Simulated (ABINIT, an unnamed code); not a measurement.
# Excitons of Na3P (P6_3/mmc): kernels and approximations, part 3 of 3

Aim: the absorption spectrum of Na3P (P6_3/mmc) with electron-hole interaction, and what each part of the kernel does.

ABINIT 10.8.3 and the unnamed code; LDA and many-body steps on it, plane waves. Known limits of the many-body steps: not at the basis limit; screening runs away on this mesh; coarse k mesh; bindings not settled in the k mesh.

So far. Step 12 (Empty states on the mesh, 3×3×2 mesh, 52 bands): On this mesh the gap is 1.072 eV.

## Step 13: Denser, shifted k mesh (3×3×2)

This step: Bethe-Salpeter equation on LDA with a scissors shift, plane waves, norm-conserving pseudopotentials.

run.abi

```
acell 3*1.0 Angstrom
rprim 
  4.979999999973 0.000000000006 0.000000000000
  -2.489999999992 4.312806510820 0.000000000000
  0.000000000000 0.000000000000 8.797000000000
ntypat 2
znucl 11 15
natom 8
typat 1 1 1 1 1 1 2 2
xred 
  0.000000000000 0.000000000000 0.250000000000
  0.000000000000 0.000000000000 0.750000000000
  0.333333333333 0.666666666667 0.583000000000
  0.666666666667 0.333333333333 0.083000000000
  0.333333333333 0.666666666667 0.917000000000
  0.666666666667 0.333333333333 0.417000000000
  0.333333333333 0.666666666667 0.250000000000
  0.666666666667 0.333333333333 0.750000000000
pp_dirpath "pseudos"
pseudos "Na.upf, P.upf"
ecut 38
ngkpt 3 3 2
nshiftk 1
shiftk 0.11 0.21 0.31
kptopt 3
chksymbreak 0
istwfk *1
occopt 1
irdwfk 1
optdriver 99
bs_calctype 1
mbpt_sciss 0.498 eV
bs_loband 27
nband 42
bs_exchange_term 1
bs_coulomb_term 21
bs_coupling 0
bs_algorithm 2
bs_freq_mesh 0 8 0.05 eV
zcut 0.15 eV
ecuteps 3
ecutwfn 19
inclvkb 2
mdf_epsinf 9
irdden 1
bs_haydock_niter 300
bs_haydock_tol -0.02 0
indata_prefix "in"
outdata_prefix "out"
tmpdata_prefix "tmp"
```

Command:

```sh
OMP_NUM_THREADS=1 mpirun -n 4 abinit run.abi > log
```

Numbers of over 12 decimals in the logs are rounded to 6 here.

Log:

```text
.Version 10.8.3 of ABINIT. v10.8.2 released Aug 2026.

 Symmetries : space group P6_3/m m c (#194); Bravais hP (primitive hexag.)
[... echo of the input left out ...]
== DATASET  1 ==================================================================
-   mpi_nproc: 4, omp_nthreads: 1 (-1 if OMP is not activated)

--- !DatasetInfo
iteration_state: {dtset: 1, }
dimensions: {natom: 8, nkpt: 18, mband: 42, nsppol: 1, nspinor: 1, nspden: 1, mpw: 5055, }
cutoff_energies: {ecut:  19.0, pawecutdg:  -1.0, }
[...]
0.0500   8.8997   0.0265   7.5847   0.0122   8.2207   0.0193
   0.1000   8.9125   0.0534   7.5906   0.0244   8.2301   0.0388
[...]
0.4000   9.1849   0.2489   7.7141   0.1042   8.4271   0.1718
   0.4500   9.2690   0.2937   7.7505   0.1195   8.4865   0.1994

== END DATASET(S) ==============================================================
================================================================================

 -outvars: echo values of variables after computation  --------
           etotal      0.0000000000E+00
            nband          42
             nkpt          18
          spgroup         194
 [... the other variables as echoed above ...]

 Calculation completed.
```

Numbers from this step:

| Quantity | Value |
| --- | --- |
| direct gap of the transition levels | 1.570 eV |
| transitions in the window | 1080 |
| Coulomb term of one mesh cell | 0.3023 eV |

The ε₂ has structure finer than the step of the table below, so its rows give means over 0.25 eV, whole bins alone (the curve runs from 0 to 7.95 eV). Peaks (eV: height): BSE 1.350: 5.58, 2.650: 12.6, 5.250: 6.29; no electron-hole interaction 1.600: 4.68, 2.950: 12.7; Kohn-Sham, no shift 1.150: 4.63, 2.450: 12.7.

Mean over the three Cartesian directions of q; broadening 0.15 eV; transition window only. Limits: finite bands, cutoff and mesh; coarse k mesh; exciton not shown settled in the k mesh. The ε₂ by photon energy; means over each step:

```csv
photon energy (eV),BSE,no electron-hole interaction,"Kohn-Sham, no shift"
0.25,0.111,0.0675,0.157
0.50,0.256,0.148,0.395
0.75,0.518,0.263,1.01
1.00,1.27,0.475,3.32
1.25,4.12,1.08,3.80
1.50,4.43,3.39,2.82
1.75,3.43,3.82,4.13
2.00,5.16,2.86,6.89
2.25,8.33,4.17,10.7
2.50,11.4,6.95,12.1
2.75,11.6,10.7,10.6
3.00,8.92,12.2,8.84
3.25,6.96,10.6,7.04
3.50,5.47,8.83,6.87
3.75,5.21,7.05,7.56
4.00,5.79,6.89,7.77
4.25,5.65,7.57,7.68
4.50,5.33,7.78,6.51
4.75,4.87,7.68,6.82
5.00,5.07,6.51,6.52
5.25,6.13,6.83,4.71
5.50,5.37,6.52,3.67
5.75,4.22,4.71,3.25
6.00,3.83,3.67,2.45
6.25,3.18,3.25,2.23
6.50,3.14,2.45,1.76
6.75,3.26,2.23,1.32
7.00,2.77,1.76,0.959
7.25,2.19,1.32,0.744
7.50,1.88,0.960,0.577
7.75,1.52,0.746,0.433
```

## Step 14: Negative scissors

Edit run.abi of step 13 so:

```diff
@@ -21,6 +21,6 @@
 ecut 38
-ngkpt 3 3 2
+ngkpt 3 3 1
 nshiftk 1
-shiftk 0.11 0.21 0.31
-kptopt 3
+shiftk 0 0 0
+kptopt 1
 chksymbreak 0
@@ -31,18 +31,15 @@
 bs_calctype 1
-mbpt_sciss 0.498 eV
+mbpt_sciss -3.0 eV
 bs_loband 27
-nband 42
+nband 34
 bs_exchange_term 1
-bs_coulomb_term 21
+bs_coulomb_term 11
 bs_coupling 0
-bs_algorithm 2
-bs_freq_mesh 0 8 0.05 eV
+bs_algorithm 1
+bs_freq_mesh 0 0 0.05 eV
 zcut 0.15 eV
-ecuteps 3
+ecuteps 3.6
 ecutwfn 19
 inclvkb 2
-mdf_epsinf 9
-irdden 1
-bs_haydock_niter 300
-bs_haydock_tol -0.02 0
+irdscr 1
 indata_prefix "in"
```

Log:

```text
.Version 10.8.3 of ABINIT. v10.8.2 released Aug 2026.

 Symmetries : space group P6_3/m m c (#194); Bravais hP (primitive hexag.)
================================================================================
 Values of the parameters that define the memory need of the present run
     intxc =       0    ionmov =       0      iscf =       7    lmnmax =       6
     lnmax =       6     mgfft =      72  mpssoang =       3    mqgrid =    3262
     natom =       8  nloc_mem =       1    nspden =       1   nspinor =       1
    nsppol =       1      nsym =      24    n1xccc =    2501    ntypat =       2
    occopt =       1   xclevel =       1
-    mband =          34        mffmem =           1         mkmem =           1
       mpw =        5044          nfft =      115200          nkpt =           3
================================================================================
  Rough estimation (10% accuracy) of disk space for files :
================================================================================

--------------------------------------------------------------------------------
------------- Echo of variables that govern the present computation ------------
--------------------------------------------------------------------------------
 -outvars: echo values of preprocessed input variables --------
            acell      1.8897261259E+00  1.8897261259E+00  1.8897261259E+00 Bohr

     bs_algorithm           1
     bs_freq_mesh      0.00000000E+00  0.00000000E+00  1.83746611E-03 Hartree
        bs_loband          27
      chksymbreak           0
             ecut      1.90000000E+01 Hartree
          ecuteps      3.60000000E+00 Hartree
          ecutwfn      1.90000000E+01 Hartree
-          fftalg         312
           irdscr           1
[...]
Algorithm: Direct diagonalization.
 Dimension of the v, W matrices,  npweps  = 393
 Cutoff for the wavefunctions,    npwwfn  = 5043
 Number of k-points in the IBZ,   nkibz   = 3
 Highest empty band included,     nband   = 34
 === Spin UP ===
 Number of resonant transitions          108
 Lowest occupied state                   27
 Highest occupied state                  32
 Lowest unoccupied state                 33
 Highest unoccupied state                34
 Minimum frequency [eV]           Emin    =   0.00
 Maximum frequency [eV]           Emax    =   2.94
 Frequency step [eV]              dE      =   0.05
 Lorentzian broadening [eV]       eta     =   0.15
 RPA L0 with KS energies and KS wavefunctions
 Scissors operator energy [eV] =         -3.00
 Local fields effects (v term) included
 Excitonic effects (W term) included
 Full W_GG' included
 W is read from an external SCR file
 Resonant-only calculation (Hermitian case)

 Calculating epsilon_Macro(q-->0,w), along the following directions:
 q = (  1.297116  0.000000  0.000000) [r.l.u.]
 q = (  0.000000  1.297116  0.000000) [r.l.u.]
 q = (  0.000000  0.000000  2.645779) [r.l.u.]
 q = (  1.497781 -0.748891  0.000000) [r.l.u.]
 q = (  0.000000  1.297116  0.000000) [r.l.u.]
 q = (  0.000000  0.000000  2.645779) [r.l.u.]
 Number of electrons calculated from density =   63.8165; Expected =   64.0000
 average of density, n =  0.050051
 r_s =    1.6833
 omega_plasma =   21.5805 [eV]

. Writing resonant excitonic Hamiltonian on file out_BSR; file size=   0.00 [Gb].
 Direct diagonalization of the resonant excitonic Hamiltonian, Matrix size= 108
. Using LAPACK sequential version.

--- !ERROR
message: |
    ZHEEV: the algorithm failed to converge;
    107 off-diagonal elements of an intermediate tridiagonal form did not converge to zero.

--- !ERROR
message: |
    ZHEEV: the algorithm failed to converge;
    107 off-diagonal elements of an intermediate tridiagonal form did not converge to zero.

--- from the log ---
ZHEEV: the algorithm failed to converge;
    107 off-diagonal elements of an intermediate tridiagonal form did not converge to zero.
```

The run stopped with an error.

The program's words: ZHEEV: the algorithm failed to converge; 107 off-diagonal elements of an intermediate tridiagonal form did not converge to zero.

The fault put into this input: negative scissors.

## Step 15: The runs together

```csv
run,mesh,transitions,broadening (eV),direct gap (eV),lowest state (eV),binding (eV),mesh cell's term (eV),tallest peak (eV),height
excitons,3×3×1,432,0.15,0.827,0.836,-0.009,0.016,0.85,239
triplet (no exchange term),3×3×1,162,0.15,0.827,0.792,0.035,0.016,-,-
beyond Tamm-Dancoff,3×3×1,162,0.15,0.827,0.840,-0.013,0.016,0.85,228
model screening,3×3×1,432,0.15,0.827,-,-,0.381,0.55,228
"denser, shifted k mesh (3×3×2)",3×3×2,1080,0.15,1.570,-,-,0.302,2.65,12.6
"denser, shifted k mesh (3×3×2)",3×3×2,1080,0.15,1.570,-,-,0.302,2.65,12.6
```

## Step 16: Summary of results

```yaml
excitons: lowest state 0.836 eV (not settled in the k mesh)
triplet_no_exchange_term: lowest state 0.792 eV
beyond_tamm_dancoff: lowest state 0.840 eV (not settled in the k mesh)
model_screening: tallest peak 0.6 eV
denser_shifted_k_mesh_3x3x2: tallest peak 2.6 eV
denser_shifted_k_mesh_3x3x2: tallest peak 2.6 eV
```

**Reading.** On the 3×3×1 mesh the lowest exciton lies at 0.836 eV, -0.009 eV below the direct gap; one cell of the mesh carries a screened Coulomb term of 0.02 eV by a cubic estimate, rough for this lattice, so this binding is not shown settled. Triplet (no exchange term), against «excitons (3×3×1)»: the lowest state moves by −0.044 eV (keys changed: nband, bs_exchange_term and bs_freq_mesh). Triplets are dark. Beyond Tamm-Dancoff, against «excitons (3×3×1)»: the lowest state stays within 0.01 eV (keys changed: nband, bs_coupling and bs_freq_mesh). Model screening, against «excitons (3×3×1)»: the tallest peak goes from 0.85 eV to 0.55 eV (keys changed: bs_coulomb_term, bs_algorithm, irdscr, mdf_epsinf, irdden, bs_haydock_niter and bs_haydock_tol). Denser, shifted k mesh (3×3×2), against «model screening (3×3×1)»: the tallest peak goes from 0.55 eV to 2.65 eV (keys changed: ngkpt, shiftk, kptopt, nband, bs_freq_mesh, ecuteps and the band window). Denser, shifted k mesh (3×3×2), against «denser, shifted k mesh (3×3×2)»: the tallest peak stays. For «beyond Tamm-Dancoff» the program prints the energy to 0.01 eV alone, so further digits and smaller shifts mean nothing. A rigid shift treats all transitions alike. In the G0W0 table the openings from the upper filled bands to the empty bands at the same k run from +0.50 to +0.73 eV (median +0.62), where the shift is +0.50 eV, so peaks stand off by such differences. Lines within a few meV of each other can be one level split by numerical noise, or distinct levels. Screening is static and electronic alone, and only transitions inside the band window count. The 3×3×1 mesh is coarse for this cell, which bears on the long-range parts of exchange and screening.

[Paths, hosts, dates, memory and timing lines, banners, echoed tables and standing remarks are left out of the program output.]

[Logs are printed without paths, hosts, clocks, repeated set-up lines and the standing remarks that a program may print on its own settings, such as how far it seeks lower states.]

[Runs of the session that timed out or met a known fault of the program may be left out.]

[Hosts, paths, dates, database ids (printed as entryN), source tags and the programs' standing remarks are cut or masked in the printed files.]

[G0W0 gaps are taken among the corrected bands and points alone; a level outside them can change the order at an edge.]

[Where the unnamed code stands beside ABINIT at settings called matched, ABINIT's density can come from a denser mesh and the files from another edition; pairs whose starting gaps differed by over 0.03 eV were left out, so agreement reads better than it is.]
